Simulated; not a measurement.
# BeSe (F-43m): phonons against volume

Wanted: mode Grüneisen parameters of BeSe and a free-energy fit over volumes.

Measurements to reproduce:
- bulk modulus 92 GPa near room temperature (given in “High-Throughput Prediction of Finite-Temperature Properties using the Quasi-Harmonic Approximation”, 2016, arXiv:1603.06924)

Program: an electronic-structure code. Level of theory: DFT PBE, scalar-relativistic, plane waves, PAW. Results are calculated unless marked as measured.

The database entry behind the starting cell differs from later determinations by our own check (about 1.3 % short), so it need not match the best structure at ambient conditions.

**1. The starting structure**

Symmetry: F-43m, No. 216, cubic system. Conventional cell: a = 5.070 Å, b = 5.070 Å, c = 5.070 Å, α = 90.00°, β = 90.00°, γ = 90.00°. Be has 4 Se at 2.20 Å nearest. Nearest to Se lie 4 Be at 2.20 Å. Farther neighbours and most contacts between anions are not listed.

**2. Probe on a coarse mesh**

A cheap single point shows whether the cell is a metal or an insulator and how far it is from rest; that sets the k-mesh and the occupations of what follows.

input.yaml

```yaml
crystal:
  lattice:
    - [0.0, 2.535, 2.535]
    - [2.535, 0.0, 2.535]
    - [2.535, 2.535, 0.0]
  atoms:
    - { symbol: Be, position: [0.0, 0.0, 0.0] }
    - { symbol: Se, position: [0.25, 0.25, 0.25] }
kpoints:
  mp_grid: { grid: [6, 6, 6] }
hamiltonian:
  xc: pbe
scf:
  occupations: { method: gaussian, width: 0.1 }
output:
  forces: true
  stress: true
  eigenvalues: true
```

Launch:

```console
$ dft run input.yaml --threads 2 --pin off --max-ram 5120MiB --backend cpu --events-out ev --progress --plain --runs-dir out
```

Numbers of over 12 decimals in the logs are rounded to 6 here.

The log of the run:

```text
Engine: dft, aarch64-unknown-linux-gnu
Pseudopotentials: kind: paw
Pseudopotential: Be, paw, valence charge 2, recommended cutoff 420 eV (normal), Be.paw
Pseudopotential: Se, paw, valence charge 16, recommended cutoff 420 eV (normal), Se.paw
Functional definition: PBE
  parameter kappa = 0.804
  parameter beta = 0.066725
  exchange = pbe_x(kappa = kappa, mu = beta*pi^2/3)
  correlation = pbe_c(beta = beta)
Crystal: 2 atoms, lattice volume = 32.581 Å³
Basis set: ecut = 420 eV, 609 PW (Γ), exchange–correlation on 48×48×48 points (8 copies of the dense FFT grid, shifted against one another)
Bands: 13, of which v1, the nominal top of the filled ones, is band 9 counted from 1 (8 counted from 0)
Symmetry: 24 space group operations
Space group: F-43m (ITA 216), of the structure as read, at distance tolerance 3.2e-5 Å
k-points: 16 of 216 (time reversal used)
Non-local potential: Be, projectors of the file, l = 0: 2, l = 1: 2, l = 2: 1
Non-local potential: Se, projectors of the file, l = 0: 2, l = 1: 2, l = 2: 3, l = 3: 1
PAW form: soft (Blöchl's): semilocal exchange-correlation on the pseudo side does not see the compensation charge
PAW one-centre angular grid: Be, 110 points (default); XC on 64 Gauss nodes
PAW one-centre angular grid: Se, 590 points (default); XC on 64 Gauss nodes
Initial density: superposition of atomic densities (neutral atoms: chi_scale 0, normalization atom), corrected by the library's trained network
Initial wavefunctions: pseudopotential atomic-orbital guess
Functional: x = pbe(κ = 0.804, μ = 0.219515), c = pbe(β = 0.066725)
SCF iter   1: F=—  HF=-5563.399231 eV  |F-HF|=—  |Δ(HF+E_count)|=         —  Δρ=4.82e-4  dr2=5.33e-5  ethr=1.77e-3  ⟨swp⟩=5.3  Hψ=1234  notcnv=0
preconditioner: auto → none  [insulator: Δε(μ)=2.533 eV  Ē_g=12.414 eV  σ=0.100 eV  W_gap=1.00  n_scr=8 (ndim 8)  ℏωp=18.4 eV  f_vac=0.008  D(μ)=0.00/eV (n_scr^D=0)  ε∞_Penn≈3.2]
SCF iter   2: F=—  HF=-5563.399184 eV  |F-HF|=—  |Δ(HF+E_count)|=   4.67e-5  Δρ=4.10e-4  dr2=6.12e-5  ethr=2.96e-7  ⟨swp⟩=2.0  Hψ=480  notcnv=0
SCF iter   3: F=—  HF=-5563.399175 eV  |F-HF|=—  |Δ(HF+E_count)|=   8.69e-6  Δρ=1.85e-4  dr2=7.56e-6  ethr=2.96e-7  ⟨swp⟩=2.9  Hψ=344  notcnv=0
SCF iter   4: F=—  HF=-5563.399188 eV  |F-HF|=—  |Δ(HF+E_count)|=   1.26e-5  Δρ=6.50e-5  dr2=1.96e-6  ethr=4.20e-8  ⟨swp⟩=2.9  Hψ=349  notcnv=0
SCF iter   5: F=—  HF=-5563.399187 eV  |F-HF|=—  |Δ(HF+E_count)|=   4.72e-7  Δρ=3.01e-5  dr2=4.45e-7  ethr=1.09e-8  ⟨swp⟩=1.5  Hψ=236  notcnv=0
SCF iter   6: F=-5563.399187 eV  HF=-5563.399187 eV  |F-HF|=6.73e-8  |Δ(HF+E_count)|=   1.84e-7  Δρ=1.14e-5  dr2=6.52e-8  ethr=5.56e-10  ⟨swp⟩=2.1  Hψ=782  notcnv=0
SCF 1 converged in 6 iterations: F = -5563.399187 eV  dr2 = 6.52e-8
  greatest PAW one-centre occupation: 1.000 electrons in one spin orbital (limit 2), on the Se atom at site 1 (counted from 0), in its partial waves of l = 2
SCF converged after 6 iterations
Free energy (F): -5563.399187 eV
Harris-Foulkes:  -5563.399187 eV  (|F-HF|=6.73e-8)
Internal energy: -5563.399187 eV  (E = F + TS)
E sigma→0 (E₀):  -5563.399187 eV
Fermi energy:    8.826696 eV
--- Per-component energies (eV) ---
  E_band       = -374.840853
  E_kinetic    = 140.696546
  E_local      = -2480.565090  (includes V_loc(G=0)·N_el)
  E_nonlocal   = -591.944630
  E_hartree    = 1229.096477
  E_xc         = -124.720411
  E_vxc        = -120.023873  (∫ρ·V_xc dr)
  E_paw        = -1970.246803  (= ΣΔE_a)
  E_vpaw       = 218.815494  (= ΣTr[D̂ρ^β])
  E_aug_tail   = -0.000582  (compensation charges beyond the density's cutoff)
  E_ewald      = -1765.714693
  E_smearing   = -0.000000  (= −TS)
  E_closure    = 0.000000  (closes the sum)
  Σ components = -5563.399187   (vs F -5563.399187, Δ=0.00e0)
--- Forces (eV/Å), atoms counted from 1 ---
  atom   1  Be     0.00000000    -0.00000000     0.00000000
  atom   2  Se    -0.00000000    -0.00000000     0.00000000
  max |Σ_I F_I| component: 3.60e-16 eV/Å
--- Stress (GPa, compression-positive) ---
        5.407366      -0.000000      -0.000000
        0.000000       5.407366       0.000000
       -0.000000       0.000000       5.407366
  P = ⅓ Tr σ = 5.4074 GPa (54.074 kbar)
--- Band table (eV; the first three rows and the last of 16) ---
  k-point 0: bands = [... 5 lower, -6.5309, 7.5595, 7.5595, 7.5595, 12.2541, 12.5720, 12.5720, 12.5720]
  k-point 1: bands = [... 5 lower, -6.2448, 5.4610, 7.1909, 7.1909, 12.2572, 13.1582, 13.1582, 14.7113]
  k-point 2: bands = [... 5 lower, -5.5403, 2.7580, 6.6390, 6.6390, 12.1193, 13.6197, 13.6197, 17.2568]
  k-point 15: bands = [... 5 lower, -4.5459, 2.6678, 3.9417, 4.2061, 12.1711, 13.5376, 16.7004, 17.4421]
```

The job ended after 0.81 s (2 threads of Arm Neoverse V2, shared host; peak memory 0.26 GiB; 0.85 s of CPU time).

In the SCF lines HF is the Harris–Foulkes energy and dr2 the Hartree energy of the density residual, in eV; the loop may stop once dr2 is under the threshold and the program's other checks hold. Hψ counts applications of the Hamiltonian.

A gap read on the k-mesh alone can miss the band edges.

Numbers from this step:

```yaml
pressure: 5.407 GPa
gap_on_the_k_mesh: 2.534 eV
volume_per_atom: 16.29 Å³
```

The start is under 5.4 GPa at this level and looks like an insulator or semiconductor on this mesh.

**3. Relaxation**

Phonons are second derivatives about a minimum, so cell and atoms are relaxed first, inside the symmetry of the start.

input.yaml, the sections that differ from step 2:

```yaml
kpoints:
  mp_grid: { grid: [8, 8, 8] }
scf:
  occupations: { method: gaussian, width: 0.02 }
relax:
  adjacent_minimum: "off"
  f_tol: 0.005
  max_steps: 80
  cell: { stress_tol: 0.05 }
# crystal, hamiltonian, output: as in step 2
```

The log of the run:

```text
[...]
Crystal: 2 atoms, lattice volume = 32.581 Å³
Basis set: ecut = 420 eV, 609 PW (Γ), exchange–correlation on 48×48×48 points (8 copies of the dense FFT grid, shifted against one another)
Bands: 13, of which v1, the nominal top of the filled ones, is band 9 counted from 1 (8 counted from 0)
Symmetry: 24 space group operations
[...]
k-points: 29 of 512 (time reversal used)
[...]
SCF iter   1: F=—  HF=-5563.403515 eV  |F-HF|=—  |Δ(HF+E_count)|=         —  Δρ=5.20e-4  dr2=6.28e-5  ethr=1.77e-3  ⟨swp⟩=6.4  Hψ=2350  notcnv=0
[...]
SCF iter   6: F=-5563.403514 eV  HF=-5563.403514 eV  |F-HF|=5.66e-9  |Δ(HF+E_count)|=   1.72e-8  Δρ=3.59e-6  dr2=6.00e-9  ethr=4.43e-10  ⟨swp⟩=2.2  Hψ=1339  notcnv=0
SCF 1 converged in 6 iterations: F = -5563.403514 eV  dr2 = 6.00e-9
[...]
relax step   1: F+E_penalty+E_count = -5563.40351392 eV  Δ(F+E_penalty+E_count) = +0.000e0 eV  max|allowed force component| = 1.717e-16 eV/Å  Δτ_max = 0.0000 Å  P = +5.363 GPa  Ω = 32.581 Å³  (6 SCF iters, dr2 threshold 1.00e-7 eV, accepted)
Crystal: 2 atoms, lattice volume = 34.177 Å³
Basis set: ecut = 420 eV, 645 PW (Γ), exchange–correlation on 48×48×48 points (8 copies of the dense FFT grid, shifted against one another)
[...]
iter 1 solved again at ethr=3.47e-5 eV; its pass at ethr=3.10e-3 eV (dr2=6.24e-3 eV) is discarded
[...]
SCF iter   6: F=-5563.435192 eV  HF=-5563.435192 eV  |F-HF|=1.53e-9  |Δ(HF+E_count)|=   3.97e-7  Δρ=2.18e-6  dr2=9.73e-10  ethr=1.11e-9  ⟨swp⟩=5.2  Hψ=1760  notcnv=0
SCF 2 converged in 6 iterations: F = -5563.435192 eV  dr2 = 9.73e-10
relax step   2: F+E_penalty+E_count = -5563.43519197 eV  Δ(F+E_penalty+E_count) = -3.168e-2 eV  max|allowed force component| = 7.806e-17 eV/Å  Δτ_max = 0.0000 Å  P = +1.184 GPa  Ω = 34.177 Å³  energy of the carried Pulay correction = -1.363e-4 eV  (6 SCF iters, dr2 threshold 2.00e-7 eV, accepted)
Crystal: 2 atoms, lattice volume = 34.657 Å³
[...]
SCF iter   4: F=-5563.437058 eV  HF=-5563.437058 eV  |F-HF|=1.12e-7  |Δ(HF+E_count)|=   4.74e-7  Δρ=2.31e-5  dr2=1.63e-7  ethr=1.11e-9  ⟨swp⟩=6.9  Hψ=2131  notcnv=0
SCF 3 converged in 4 iterations: F = -5563.437058 eV  dr2 = 1.63e-7
relax step   3: F+E_penalty+E_count = -5563.43705778 eV  Δ(F+E_penalty+E_count) = -1.866e-3 eV  max|allowed force component| = 9.606e-17 eV/Å  Δτ_max = 0.0000 Å  P = +0.098 GPa  Ω = 34.657 Å³  energy of the carried Pulay correction = -1.760e-4 eV  (4 SCF iters, dr2 threshold 2.00e-7 eV, accepted)
[...]
relax step   4: F+E_penalty+E_count = -5563.43706831 eV  Δ(F+E_penalty+E_count) = -1.052e-5 eV  max|allowed force component| = 7.351e-17 eV/Å  Δτ_max = 0.0000 Å  P = +0.003 GPa  Ω = 34.701 Å³  energy of the carried Pulay correction = -1.796e-4 eV  (3 SCF iters, dr2 threshold 2.39e-8 eV, accepted)
Basis set: ecut = 420 eV, 645 PW (Γ), exchange–correlation on 50×50×50 points (8 copies of the dense FFT grid, shifted against one another)
[...]
SCF iter   7: F=-5563.437277 eV  HF=-5563.437277 eV  |F-HF|=8.19e-12  |Δ(HF+E_count)|=  8.00e-11  Δρ=1.13e-7  dr2=7.28e-12  ethr=1.00e-12  ⟨swp⟩=5.0  Hψ=1391  notcnv=0
SCF 5 converged in 7 iterations: F = -5563.437277 eV  dr2 = 7.28e-12
relax step   5: F+E_penalty+E_count = -5563.43727695 eV  Δ(F+E_penalty+E_count) = -2.086e-4 eV  max|allowed force component| = 8.695e-17 eV/Å  Δτ_max = 0.0000 Å  P = +0.007 GPa  Ω = 34.701 Å³  stress off target by 7.21e-3 GPa  SCF on the basis re-selected at this cell (its energy is not comparable with the rows above)  (7 SCF iters)
basis re-selected at this cell: Δ(F+E_penalty+E_count) = -2.086e-4 eV, ΔP = +0.004 GPa vs the last step (what re-selecting the basis moved, of the pressure what is left beyond the Pulay correction that the steps carried, after the strain that the cell walked since its last selection, with what the two solves' SCF thresholds leave and, on support functions, any second-order correction that the steps lacked; it is no measure of the basis error at this ecutwfc). The dense FFT grid was sized anew with the basis: this SCF ran on 25×25×25 points, the steps before it on 24×24×24, so part of this shift can come from that change (see relax.cell in the input reference). [rest of the remark cut]
SCF converged after 7 iterations
Free energy (F): -5563.437277 eV
[...]
Internal energy: -5563.437277 eV  (E = F + TS)
E sigma→0 (E₀):  -5563.437277 eV
Fermi energy:    8.059111 eV
[...]
--- Stress (GPa, compression-positive) ---
        0.007212      -0.000000       0.000000
       -0.000000       0.007212       0.000000
        0.000000       0.000000       0.007212
  P = ⅓ Tr σ = 0.0072 GPa (0.072 kbar)
--- Band table (eV; the first three rows and the last of 29) ---
  k-point 0: bands = [... 5 lower, -6.9533, 6.7220, 6.7220, 6.7220, 10.9450, 11.7462, 11.7462, 11.7462]
  k-point 1: bands = [... 5 lower, -6.8046, 5.4344, 6.5182, 6.5182, 11.2236, 12.0861, 12.0861, 12.7799]
  k-point 2: bands = [... 5 lower, -6.4012, 3.3891, 6.1157, 6.1157, 11.1478, 12.6242, 12.6242, 14.9338]
  k-point 28: bands = [... 5 lower, -5.1865, 2.3959, 3.0221, 3.5241, 12.8548, 13.7896, 14.1093, 14.6394]
--- Relaxed structure (4 steps of the walk, 4 accepted, 1 SCFs on fresh bases) ---
  F+E_penalty+E_count = -5563.43727695 eV   max|allowed force component| = 8.695e-17 eV/Å   (the final SCF, on the basis selected at the relaxed cell)
  cell:  # Å, volume = 34.7011 Å³
    - [0, 2.588835, 2.588835]
    - [2.588835, 0, 2.588835]
    - [2.588835, 2.588835, 0]
  atoms:
    - { symbol: Be, position: [0, 0, 0] }
    - { symbol: Se, position: [0.25, 0.25, 0.25] }
```

It took 5.6 s on 2 threads; peak memory 0.29 GiB.

The steps of the relaxation:

| step | energy less that of the first step (eV) | largest force component (eV/Å) | pressure (GPa) | volume (Å³) |
| --- | --- | --- | --- | --- |
| 1 | 0.0000 | 0.0000 | 5.36 | 32.58 |
| 2 | -0.0317 | 0.0000 | 1.18 | 34.18 |
| 3 | -0.0335 | 0.0000 | 0.10 | 34.66 |
| 4 | -0.0336 | 0.0000 | 0.00 | 34.70 |
| 5* | -0.0338 | 0.0000 | 0.01 | 34.70 |

Relaxation steps marked * repeat the geometry before them on a plane-wave basis chosen anew for their cell, so energy and pressure can jump there.

Forces are held to the 24 operations that the run works with; a distortion that breaks them can't arise in this run.

| conventional cell, symmetrised | before | after | change |
| --- | --- | --- | --- |
| a (Å) | 5.070 | 5.178 | +2.1 % |
| b (Å) | 5.070 | 5.178 | +2.1 % |
| c (Å) | 5.070 | 5.178 | +2.1 % |
| volume (Å³/atom) | 16.29 | 17.35 | +6.5 % |

The relaxed structure:

```xyz
2
Lattice="0.0000 2.5888 2.5888 2.5888 0.0000 2.5888 2.5888 2.5888 0.0000" Properties=species:S:1:pos:R:3 pbc="T T T"
Be    0.0000    0.0000    0.0000
Se    1.2944    1.2944    1.2944
```

This step gave:

| Quantity | Value |
| --- | --- |
| pressure | 0.007212 GPa |
| gap on the k-mesh | 2.674 eV |
| volume per atom | 17.35 Å³ |

The relaxation ends with a pressure of 0.01 GPa.

**4. Tight relaxation**

The relaxation is repeated with tighter thresholds on force and stress, since phonons are sensitive to what is left; a change of mesh or smearing in the input moves the cell too.

input.yaml, the sections that differ from step 3:

```yaml
crystal:
  lattice:
    - [0.0, 2.5888345889, 2.5888345889]
    - [2.5888345889, 0.0, 2.5888345889]
    - [2.5888345889, 2.5888345889, 0.0]
  atoms:
    - { symbol: Be, position: [0.0, 0.0, 0.0] }
    - { symbol: Se, position: [0.25, 0.25, 0.25] }
scf:
  occupations: { method: fixed }
relax:
  adjacent_minimum: "off"
  f_tol: 0.001
  max_steps: 60
  cell: { stress_tol: 0.01 }
# kpoints, hamiltonian, output: as in step 3
```

The log of the run:

```text
[...]
Crystal: 2 atoms, lattice volume = 34.701 Å³
Basis set: ecut = 420 eV, 645 PW (Γ), exchange–correlation on 50×50×50 points (8 copies of the dense FFT grid, shifted against one another)
Bands: 13, of which v1, the nominal top of the filled ones, is band 9 counted from 1 (8 counted from 0)
Symmetry: 24 space group operations
[...]
k-points: 29 of 512 (time reversal used)
[...]
k-point 28: bands = [... 5 lower, -5.1865, 2.3959, 3.0221, 3.5241, 12.8548, 13.7896, 14.1093, 14.6394]
--- Relaxed structure (1 steps of the walk, 1 accepted, 1 SCFs on fresh bases) ---
[...]
cell:  # Å, volume = 34.7011 Å³
    - [0.0, 2.5888345889, 2.5888345889]
    - [2.5888345889, 0.0, 2.5888345889]
    - [2.5888345889, 2.5888345889, 0.0]
  atoms:
    - { symbol: Be, position: [0.0, 0.0, 0.0] }
    - { symbol: Se, position: [0.250000, 0.250000, 0.250000] }
[key lines of the parts left out:]
SCF converged after 5 iterations
Free energy (F): -5563.437277 eV
Fermi energy:    6.721960 eV
P = ⅓ Tr σ = 0.0072 GPa (0.072 kbar)
```

It took 2.4 s on 2 threads; peak memory 0.29 GiB.

Little changed from the start: no atom moved by 0.005 Å and no cell edge by 0.1 %.

Numbers from this step:

```yaml
pressure: 0.007214 GPa
```

The residual pressure is 0.0072 GPa, small enough for phonons.

(Part 1 of 4 ends here.)

[Logs are printed without paths, hosts, clocks, repeated set-up lines and the standing remarks that a program may print on its own settings, such as how far it seeks lower states.]

[Hosts, paths, dates, database ids (printed as entryN), source tags and the programs' standing remarks are cut or masked in the printed files.]

[A step with changed settings may run another functional than the one named; its input shows which.]

[Of the runs on displaced cells, only some may be shown.]
